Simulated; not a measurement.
# The hydrogen interstitial H_i (bond centre, by F) in ScF3 (Pm-3m) at charge +1, part 2 of 2

Wanted: the geometry of H_i (bond centre, by F) at charge +1 in ScF3 (Pm-3m), and the states that it brings. We take a cell of 108 host atoms with 1 H put in.

Plane-wave PAW DFT, LDA; relaxation and single points of a defect supercell at fixed charge in a uniform background.

So far. Step 2 (Relaxation, LDA): Among the atoms that came to bonding distance: F62–H109 1.15 Å (from 2.22).

### Step 3. Single point on the relaxed structure

Level of this step: plane-wave PAW DFT, LDA; single point of a charged defect supercell on the structure relaxed with LDA.

This run also reports how far each state near the gap is spread.

qp1.point/input.yaml reads:

```yaml
crystal:
  checkpoint: "../qp1.relax_smeared.run"
  host: checkpoint
total_charge: 1
basis:
  ecutwfc: 420
  xc_grid: 2
hamiltonian:
  xc: lda
kpoints:
  mp_grid: { grid: [1, 1, 1] }
scf:
  occupations: { method: fermi_dirac, width: 0.01 }
  max_iter: 100
output:
  forces: true
  eigenvalues: true
  charged_corrections:
    epsilon: 2.25
    static_epsilon: 8.33
    defect_position: [0.333655, 0.666345, 0.416667]
  eigenstates: { localisation: true }
  populations: true
  band_densities: [{ bands: [v1, v1] }, { bands: [c1, c1] }]
  write_density: true
  write_potential: true
  volumetric_format: npy
checkpoint:
  write: "../qp1.point.run"
  compress: false
  write_wavefunctions: false
  write_every: 100000
```

Run with:

```console
$ dft run input.yaml --threads 4 --pin off --max-ram 7536MiB --backend cpu --events-out ev --progress --plain --runs-dir out
```

Numbers of over 12 decimals in the logs are rounded to 6 here.

Output:

```text
[...]
crystal.checkpoint: the structure is that of <dir>, a `relax` run, at its step 15: its result, under lda at a charge of 1 e; 109 atoms read, 0 with a starting moment; no density is read with it (checkpoint.read); crystal.structure_sha256 for this input is
[...]
Crystal: 109 atoms, lattice volume = 1693.372 Å³
Basis set: ecut = 420 eV, 33059 PW (Γ), exchange–correlation on 160×160×160 points (8 copies of the dense FFT grid, shifted against one another)
Bands: 541, of which v1, the nominal top of the filled ones, is band 432 counted from 1 (431 counted from 0)
Symmetry: 1 space group operations
[...]
k-points: 1
[...]
SCF iter   1: F=—  HF=-120919.529235 eV  |F-HF|=—  |Δ(HF+E_count)|=         —  Δρ=1.52e-2  dr2=2.95e0  ethr=1.77e-3  ⟨swp⟩=4.0  Hψ=1908  notcnv=0  defer=27
[...]
SCF iter   9: F=-120918.722723 eV  HF=-120918.722723 eV  |F-HF|=6.91e-9  |Δ(HF+E_count)|=   1.05e-7  Δρ=1.36e-6  dr2=3.34e-8  ethr=1.16e-11  ⟨swp⟩=14.0  Hψ=3730  notcnv=0
SCF 1 converged in 9 iterations: F = -120918.722723 eV  dr2 = 3.34e-8
[...]
SCF converged after 9 iterations
Free energy (F): -120918.722723 eV
[...]
Internal energy: -120918.722723 eV  (E = F + TS)
E sigma→0 (E₀):  -120918.722723 eV
Fermi energy:    2.713723 eV
[...]
--- Forces (eV/Å), atoms counted from 1 ---
  atom   1  Sc    -0.00030062     0.00030251    -0.00016010
  atom   2  F      0.00062332    -0.00042836    -0.00022372
  [... 17 atoms left out ...]
  atom  20  F     -0.00061055    -0.00180878     0.00146153
  [... 5 atoms left out ...]
  atom  26  F      0.00245972     0.00054994     0.00212593
  [... 3 atoms left out ...]
  atom  30  F     -0.00348962    -0.00313671    -0.00120511
  [... 1 atom left out ...]
  atom  32  F     -0.00032429    -0.00178284    -0.00090854
  [... 18 atoms left out ...]
  atom  51  F      0.00050545     0.00100553     0.00038478
  [... 3 atoms left out ...]
  atom  55  F      0.00224660     0.00273266     0.00533699
  [... 6 atoms left out ...]
  atom  62  F     -0.00108513     0.00015719    -0.00364608
  [... 2 atoms left out ...]
  atom  65  Sc    -0.00190430     0.00269753    -0.00477744
  [... 3 atoms left out ...]
  atom  69  Sc    -0.00338085    -0.00109966    -0.00153706
  [... 39 atoms left out ...]
  atom 109  H      0.00199279    -0.00154920     0.00301908
  max |Σ_I F_I| component: 4.50e-5 eV/Å
--- Charged-cell corrections in eV (Makov–Payne, q = +1.000 e, ε = 2.250 of the electrons, 8.330 with the ions) ---
[...]
E_corr1          = +0.761717  (monopole, q²α_M/2εL)
  F Makov-Payne    = n/a  (the rows are of the electrons' constant alone; dft place-levels tells what screens the charge)
[...]
--- Band table (eV) ---
[...]
--- Löwdin populations: 109 sites ---
  site symbol       q [e]
     0     Sc      9.6086
     1      F      7.4349
  [... 17 atoms left out ...]
    19      F      7.4376
  [... 5 atoms left out ...]
    25      F      7.3937
  [... 3 atoms left out ...]
    29      F      7.4399
  [... 1 atom left out ...]
    31      F      7.4376
  [... 18 atoms left out ...]
    50      F      7.3939
  [... 3 atoms left out ...]
    54      F      7.4034
  [... 6 atoms left out ...]
    61      F      7.4033
  [... 2 atoms left out ...]
    64     Sc      9.6136
  [... 3 atoms left out ...]
    68     Sc      9.6192
  [... 39 atoms left out ...]
   108      H      0.5419
  spilling = 0.002323 (of n_electrons = 864.000000)
--- Band densities, each state counted as filled ---
  window                                       electrons  max residual (eV)  cut levels
  bands: [v1, v1]                               2.000000             1.2e-9           0
  bands: [c1, c1]                               2.000000             1.8e-4           0
```

Run time: 42 s. Hardware: 4 threads of Arm Neoverse V1, shared host; peak memory 2.4 GiB; 2.7 min of CPU time.

The column dr2 measures how far the density is from self-consistency, as an energy; F and HF (Harris–Foulkes) agree once it is small.

From eigenstates.tsv, first k-point; energies on the run's zero. The participation number counts the atoms that a state is spread over, of 109; bands count from 0.

```csv
spin,band,energy (eV),occupation,participation,largest share on,share
both,426,-0.426,2.00,37.9,F10,0.04
both,427,-0.423,2.00,26.5,F4,0.07
both,428,-0.407,2.00,26.6,F35,0.07
both,429,-0.405,2.00,18.7,F11,0.09
both,430,-0.405,2.00,19.4,F76,0.16
both,431,-0.395,2.00,20.0,F76,0.09
both,432,5.814,0.00,6.6,Sc65,0.36
both,433,5.849,0.00,9.4,Sc65,0.28
both,434,5.893,0.00,8.4,Sc65,0.28
both,435,6.040,0.00,20.1,Sc101,0.10
both,436,6.043,0.00,20.6,Sc69,0.10
```

Under LDA at the zone centre alone, the highest filled state is spread over 20 of 109 atoms, and the lowest empty one, 6.21 eV above it, is spread over 7 of 109 atoms.

Löwdin populations of the atoms near the centre, and their excess over far atoms of the same element, which can also hold differences between inequivalent host sites (the log counts sites from 0):

```csv
atom,distance from the centre (Å),electrons,excess
F55,1.00,7.403,-0.029
Sc65,1.18,9.614,0.006
H109,1.45,0.542,-
F62,2.01,7.403,-0.029
F20,2.18,7.438,0.005
F32,2.18,7.438,0.005
F26,2.21,7.394,-0.039
Sc69,3.01,9.619,0.011
```

Smooth density of the highest filled band in the ac plane at fractional y = 0.666, through the centre, with atoms of F and Sc and H within 0.45 Å of it.

Values in units of 1e-3 Å⁻³, 13 rows by 16 columns, each cell a mean:
```
0.0 0.0 0.2 0.0 0.0 0.0 0.0 0.2 0.1 0.0 0.0 0.0 0.1 0.4 0.0 0.0
0.7 0.1 0.0 0.0 0.0 0.1 0.0 0.0 0.0 0.2 1.5 1.2 0.0 0.0 0.0 0.2
1.0 0.2 0.0 0.0 0.1 0.1 0.0 0.0 0.0 0.2 1.9 1.5 0.0 0.0 0.0 0.3
0.0 0.0 0.0 0.0 0.0 0.0 0.0 0.0 0.1 0.0 0.0 0.0 0.2 2.2 0.2 0.0
0.0 0.0 0.1 0.0 0.0 0.0 0.0 0.1 0.2 0.0 0.0 0.0 0.2 3.4 0.2 0.0
0.1 0.0 0.0 0.0 0.0 0.0 0.0 0.0 0.0 0.0 0.0 0.0 0.0 0.1 0.0 0.0
0.5 0.0 0.0 0.0 0.0 0.0 0.0 0.0 0.0 0.0 0.2 0.1 0.0 0.0 0.0 0.3
0.0 0.0 0.0 0.0 0.0 0.0 0.0 0.0 0.0 0.0 0.0 0.0 0.0 0.0 0.0 0.0
0.0 0.0 0.0 0.0 0.0 0.0 0.0 0.0 0.0 0.0 0.0 0.0 0.0 0.2 0.0 0.0
0.0 0.0 0.0 0.0 0.0 0.0 0.0 0.0 0.0 0.0 0.0 0.0 0.0 0.1 0.0 0.0
0.4 0.0 0.0 0.0 0.0 0.0 0.0 0.0 0.0 0.0 0.1 0.0 0.0 0.0 0.0 0.2
0.1 0.0 0.0 0.0 0.0 0.0 0.0 0.0 0.0 0.0 0.0 0.0 0.0 0.1 0.0 0.1
0.0 0.0 0.3 0.2 0.0 0.0 0.0 0.1 0.4 0.0 0.0 0.0 0.1 1.6 0.1 0.0
```
Columns run along a (11.9 Å), rows up along c (11.9 Å). Atoms in or near the plane, at fractional coordinates: F at (0.01, 0.17), F at (0.99, 0.50), F at (0.01, 0.83), Sc at (0.00, 0.00), F at (0.16, 0.35), Sc at (0.99, 0.33), F at (0.17, 0.64), Sc at (0.00, 0.67), F at (0.17, 0.01), F at (0.35, 0.16), F at (0.36, 0.50), F at (0.32, 0.83), Sc at (0.33, 0.99), F at (0.49, 0.37) and more.

Smooth density of the lowest empty band in the ac plane at fractional y = 0.666, through the centre, with atoms of F and Sc and H within 0.45 Å of it.

Ten steps, logarithmic in the rise over the least value, from '0' (-0.01 Å⁻³) to '9' (0.40 Å⁻³), each cell a mean:
```
2222222222454222222222222222222222
2222222222232222222222222222222222
2222222222222222222222222222222222
2222222222222222222222222222222222
2222222222222222222222222222222222
2222222222222222222222222222222222
2222222222343222222222222222222222
2222222222465222222222222222222222
2222222222354222222222222222222222
2222222222222222222222222222222222
2222222222222222222222222222222222
2222222222223222222222222222222222
2222222222222222222222222222222222
2222222222222222222222222222222222
3222222221242222222222322222222222
5422232223897222222224554222222245
4322222217996122222223443222222234
2222222223540222222222222222222222
2222222222222222222222222222222222
2222222222223222222222222222222222
2222222222223222222222222222222222
2222222222222222222222222222222222
2222222222233222222222222222222222
2222222222454222222222222222222222
```
Columns run along a (11.9 Å), rows up along c (11.9 Å). Atoms in or near the plane, at fractional coordinates: F at (0.01, 0.17), F at (0.99, 0.50), F at (0.01, 0.83), Sc at (0.00, 0.00), F at (0.16, 0.35), Sc at (0.99, 0.33), F at (0.17, 0.64), Sc at (0.00, 0.67), F at (0.17, 0.01), F at (0.35, 0.16), F at (0.36, 0.50), F at (0.32, 0.83), Sc at (0.33, 0.99), F at (0.49, 0.37) and more.

Valence density in the ac plane at fractional y = 0.666, through the centre, with atoms of F and Sc and H within 0.45 Å of it. It is the smooth field of the valence electrons, not physical close to the nuclei.

Values in units of 1e0 e/Å³, 13 rows by 16 columns, each cell a mean:
```
2.9 0.4 2.1 1.2 1.2 3.8 1.0 2.7 4.0 0.6 2.9 1.7 0.6 2.3 0.5 2.0
3.8 0.4 0.0 0.1 1.4 3.4 0.3 0.1 0.1 0.3 3.6 2.2 0.1 0.0 0.1 1.4
5.0 0.4 0.0 0.1 2.1 5.2 0.4 0.0 0.0 0.3 4.0 2.4 0.1 0.0 0.1 1.8
2.3 0.3 0.6 0.4 0.9 2.9 0.8 1.3 2.1 0.4 2.5 1.7 0.6 2.9 0.6 1.5
4.8 0.9 6.4 3.9 1.7 5.3 1.5 3.3 5.4 0.8 4.5 3.1 1.2 6.3 1.3 3.2
1.0 0.2 0.7 0.4 0.2 0.9 0.7 0.2 0.2 0.2 1.4 0.8 0.1 0.2 0.1 1.1
4.4 0.2 0.0 0.0 0.2 5.5 4.8 0.4 0.1 0.4 6.5 3.3 0.1 0.0 0.3 5.7
0.9 0.2 1.1 0.5 0.2 0.8 0.7 2.3 2.3 0.3 1.1 0.7 0.2 0.3 0.2 0.9
4.8 0.9 7.1 2.8 3.0 5.1 0.8 3.7 4.3 0.8 5.4 3.6 1.8 7.2 1.2 4.4
1.3 0.2 0.4 0.3 1.2 2.4 0.4 0.1 0.1 0.2 1.5 0.8 0.6 1.9 0.4 1.1
6.6 0.5 0.0 0.0 0.6 6.5 2.1 0.1 0.0 1.6 7.4 1.0 0.0 0.0 0.1 2.7
1.9 0.2 0.2 0.1 0.3 2.4 0.8 0.1 0.1 0.5 1.8 0.4 0.1 0.2 0.1 0.9
4.1 0.8 5.8 3.0 1.4 4.4 1.2 2.2 3.2 0.8 4.5 2.7 1.5 6.9 1.2 3.0
```
Columns run along a (11.9 Å), rows up along c (11.9 Å). Atoms in or near the plane, at fractional coordinates: F at (0.01, 0.17), F at (0.99, 0.50), F at (0.01, 0.83), Sc at (0.00, 0.00), F at (0.16, 0.35), Sc at (0.99, 0.33), F at (0.17, 0.64), Sc at (0.00, 0.67), F at (0.17, 0.01), F at (0.35, 0.16), F at (0.36, 0.50), F at (0.32, 0.83), Sc at (0.33, 0.99), F at (0.49, 0.37) and more.

From the caveats of place-levels on the LDA run of this state at the zone centre alone, each cut to its opening words:

- charge +1: it parts from the run at its places by a charge that spreads by about 3.4 Å along one vector (2.1 Å or more is wide), by its potential at epsilon 2.25, taken [...]
- charge +1: its only k-point is the zone centre, where a defect's energies can be off by tenths of an eV or more

### Step 4. What came out

```yaml
charge: +1
total_moment: none, the run has no spin polarisation
energy_gained_in_the_first_finished_relaxation_of_this_state_as_set_up: 17.17 eV, from the start as set up
largest_displacement_from_the_places_given_at_the_start: 1.45 Å
neighbours_of_h109: F 1.15, F 1.15, Sc 2.22, F 2.65, F 2.65, F 2.77, F 2.77 Å
highest_filled_state_at_the_first_k_point: spread over 20 of 109 atoms
lowest_empty_state_at_the_first_k_point: 6.21 eV above it, spread over 7 of 109 atoms
```

What this shows: At charge +1 the cell relaxes by 17.17 eV from its start (a figure that depends in part on that start) in its first finished relaxation; after the last one (LDA) atoms stand up to 1.45 Å from the places given at the start; at the first k-point the highest filled state is spread over 20 of 109 atoms and the lowest empty one lies 6.21 eV above it. place-levels (LDA) holds charge +1 at 0 μB. The energy fell by 17.172 eV from the randomly displaced start; against the sites as typed, H109 ends farthest off, by 1.45 Å, once the mean shift is taken out. H109 ends 1.45 Å from where it was put, so the defect's name tells the start alone. Against a neutral run at the same places, place-levels reads the difference in charge as wide (3.44 Å where it is widest against the cell, wide from 2.06 Å); the carrier so read can be that of either run. Limits: sampling at the zone centre alone can move energies of charged and open-shell states by tenths of an eV or more in cells of this size; LDA makes the gap too small and tends to spread out bound carriers.

[Logs are printed without paths, hosts, clocks, repeated set-up lines and the standing remarks that a program may print on its own settings, such as how far it seeks lower states.]

[Hosts, paths, dates, database ids (printed as entryN), source tags and the programs' standing remarks are cut or masked in the printed files.]

[A defect's name tells the site on which it was built; relaxed atoms can leave that site.]

[For some hosts the program warned that the k-mesh of the response run may be too coarse for force constants and the static dielectric constant; such warnings are not shown here.]
